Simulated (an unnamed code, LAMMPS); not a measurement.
**What do other settings change for liquid 62P2O5-12Al2O3-27MgO (mol %) at 2550 K (141 atoms)?**

Density of this cell: 2.48 g/cm³. The cell holds 141 atoms: 32 P, 6 Al, 7 Mg and 96 O. Its edges and angles: a = 12.417 Å, b = 12.417 Å, c = 12.417 Å, α = 90.0°, β = 90.0°, γ = 90.0°. 141 atoms (32 P, 6 Al, 7 Mg, 96 O) placed at random at 2.48 g/cm³, melted at 4000 K for 10 ps at fixed volume with the Morse and Coulomb pair potential with partial charges (Pedone, Malavasi, Menziani, Cormack and Segre, J. Phys. Chem. B 110, 11780 (2006)). Snapshot at the end of a hold of 10 ps at 2550 K and fixed volume.

Geometry: as built.

Reference run: Kohn-Sham DFT, PBE, PAW (set soft_2), plane waves (unnamed code), cutoff 420 eV, Γ point, fixed occupations.

| Property | Result |
| --- | --- |
| r.m.s. force component | 2.59 eV/Å |
| pressure | 2.387 GPa |
| spacing of highest filled and lowest empty level | 0.0012 eV |
| SCF cycles | 49 |
| time | 3.9 min on 4 threads of Arm Neoverse N1, shared host |

Q: Estimate how much each variant changes the results, and its time and memory.
- k-mesh 2×2×2
- dispersion D3(BJ)+ATM
- functional RPBE

Differences are against the plane-wave reference (Kohn-Sham DFT, PBE, PAW (set soft_2), plane waves), whose r.m.s. force component is 2.59 eV/Å. Energies are set beside the reference only for runs with its functional, potentials and electron count. Times are for 4 threads of Arm Neoverse N1, shared host. The reference's time includes ELF and grids, which some other runs skip.

```tsv
run	Δ force, r.m.s. (meV/Å)	share of r.m.s. force (%)	Δ energy (meV/atom)	Δ pressure (GPa)	Δ gap (eV)	cycles	time	host memory (GiB)
reference	-	-	-	-	-	49	3.9 min	3.0
k-mesh 2×2×2	10.6	0.408	-0.239	-0.0093	7.0e-4	24	35 min	7.3
dispersion D3(BJ)+ATM	12.9	0.498	-	-1.53	0	49	3.4 min	3.0
functional RPBE	82.9	3.20	-	3.08	0.0016	52	3.5 min	3.0
```

Among the changes of functional, dispersion, potentials or spin set against this reference, functional RPBE moves the forces most, by 83 meV/Å r.m.s. (3.2 %). The setting k-mesh 2×2×2 changes forces by 11 meV/Å r.m.s. 

[Logs are printed without paths, hosts, clocks, repeated set-up lines and the standing remarks that a program may print on its own settings, such as how far it seeks lower states.]

[Hosts, paths, dates, database ids (printed as entryN), source tags and the programs' standing remarks are cut or masked in the printed files.]
